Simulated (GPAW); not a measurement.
Planning a run of GPAW 26.7.0 on MgCdTe2 (P-4m2). The input:

```python
import json
import numpy as np
from gpaw.mpi import world
from gpaw.response.g0w0 import G0W0

gw = G0W0('full.gpw',
    filename='gw',
    kpts=[0],
    bands=(15, 19),
    ecut=78,
    nbands=216,
    integrate_gamma='WS',
    ppa=True)
gw.calculate()
res = {mode: {k: v for k, v in r.items() if k != 'sigma_eskwn'}
       for mode, r in gw.all_results.items()}

if world.rank == 0:
    with open('result.json', 'w') as f:
        json.dump(res, f, default=lambda x: x.tolist())
```

```sh
mpirun -n 4 gpaw python run.py
```

The stored states that it reads are on a 2×2×2 mesh. The structure is tetragonal, space group P-4m2 (No. 115). Conventional cell: a = 4.614 Å, b = 4.614 Å, c = 6.490 Å, α = 90.00°, β = 90.00°, γ = 90.00°. Mg has 4 Te at 2.80 Å nearest. Nearest to Cd lie 4 Te at 2.84 Å. Nearest to Te lie 2 Mg at 2.80 Å and 2 Cd at 2.84 Å. Farther neighbours and most contacts between anions are not listed.

**Question.** How long will it take on 4 MPI ranks of Arm Neoverse V2, shared host, and how much memory?

It took 20 s; on shared hardware allow 9.9 s to 40 s. Peak host memory was 1.6 GiB.

The screening grows as filled bands × empty bands × pairs of k points, times the square of the screening basis for the matrix.

[Paths, hosts, dates, memory and timing lines, banners, echoed tables and standing remarks are left out of the program output.]

[Logs are printed without paths, hosts, clocks, repeated set-up lines and the standing remarks that a program may print on its own settings, such as how far it seeks lower states.]

[Runs of the session that timed out or met a known fault of the program may be left out.]

[Hosts, paths, dates, database ids (printed as entryN), source tags and the programs' standing remarks are cut or masked in the printed files.]
